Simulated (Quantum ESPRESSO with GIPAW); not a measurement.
# NaOH: reducing one 1H shielding tensor by hand

A GIPAW calculation (PBEsol, plane-wave PAW, Quantum ESPRESSO with GIPAW in a patched development version; no macroscopic shape term) gives this shielding tensor, in ppm and Cartesian axes, for one H site of NaOH (atom 5; bound to O; site symmetry m2m):

```
     17.736        0.000        0.000
      0.000       36.312        0.000
      0.000        0.000       20.995
```

The cell is the Cmcm form of a database entry, atoms relaxed, static and at 0 K.

Shifts follow from reference lines fitted to measured solids with this functional and these files. 1H: δ = (29.97 − σ) / 1.233, zero at TMS, fitted to 10 measured values, from Ca(BH4)2, Ca(OH)2, CsH2PO4, LiBH4, LiH, MgH2, NaH and NH4H2PO4, with a scatter of 0.56 ppm r.m.s. (this compound left out), with σ taken with the shape term of a sphere (7.7 ppm here). Kinds of site that fitted badly were split off after the misses were seen, so the scatter is that of the points kept.

**Task.** Find the isotropic shielding, the principal values, span and skew, and the reduced anisotropy and asymmetry, and turn them into shifts.

1. The isotropic value is a third of the trace: (17.736 + 36.312 + 20.995) / 3 = 25.01 ppm.

2. Line positions depend to first order on the symmetric part alone, (σ + σᵀ)/2, which here differs from the tensor by rounding at most. Less the isotropic value it is

```
     -7.278        0.000        0.000
      0.000       11.298        0.000
      0.000        0.000       -4.019
```

3. For this traceless matrix D, let p = tr(D²)/6 = 32.79 and q = det(D)/2 = 165.3. With φ = arccos(q / p^(3/2)) / 3 = 9.46°, the eigenvalues are 2√p cos(φ + 120°·m): 11.30, -4.02 and -7.28. So σ11 = 17.74, σ22 = 21.00 and σ33 = 36.31 ppm.

4. Span Ω = σ33 − σ11 = 18.58 ppm. Skew κ = 3(σ_iso − σ22)/Ω = 0.65.

5. In the Haeberlen order, zz is the value farthest from σ_iso (36.31), yy the nearest (21.00). The reduced anisotropy is σ_zz − σ_iso = 11.30 ppm and η = (σ_yy − σ_xx)/(σ_zz − σ_iso) = 0.29.

6. On the shift scale δ = (29.97 − σ − 7.67) / 1.233: δ_iso = -2.20 ppm, δ11 = 3.70, δ22 = 1.06, δ33 = -11.37 ppm. From the shielding alone, a static powder pattern of a rigid site has its edges at δ11 and δ33 and its peak at δ22; dipolar couplings among these abundant spins would blur it. The line's scatter, 0.56 ppm, is the least error to expect on δ_iso. The slope was fitted to isotropic values, so its use on principal values is an assumption. The sphere's term is a rough estimate taken as isotropic; its anisotropy can move the principal values by a few ppm, most in hexagonal and trigonal cells, where this build's susceptibility is unreliable.

Measured cost of this study's runs, whether or not they are used above (PBEsol, NaHO, 6 atoms, k-mesh 7×7×7, cutoff 75 Ry), all on 4 MPI ranks of Arm Neoverse V1, shared host:

| program | run | wall time |
| --- | --- | --- |
| Quantum ESPRESSO | SCF | 1.7 min |
| Quantum ESPRESSO's gipaw.x | NMR shieldings | 16 min |

Each time is that of one step. Some steps read the files of earlier runs, which need not all be listed here.

[Banner, clock, file and message-heading lines were taken out of the pw.x and gipaw.x logs.]

[Logs are printed without paths, hosts, clocks, repeated set-up lines and the standing remarks that a program may print on its own settings, such as how far it seeks lower states.]

[Hosts, paths, dates, database ids (printed as entryN), source tags and the programs' standing remarks are cut or masked in the printed files.]

[This study's Quantum ESPRESSO runs used a patched development version (8.0dev).]
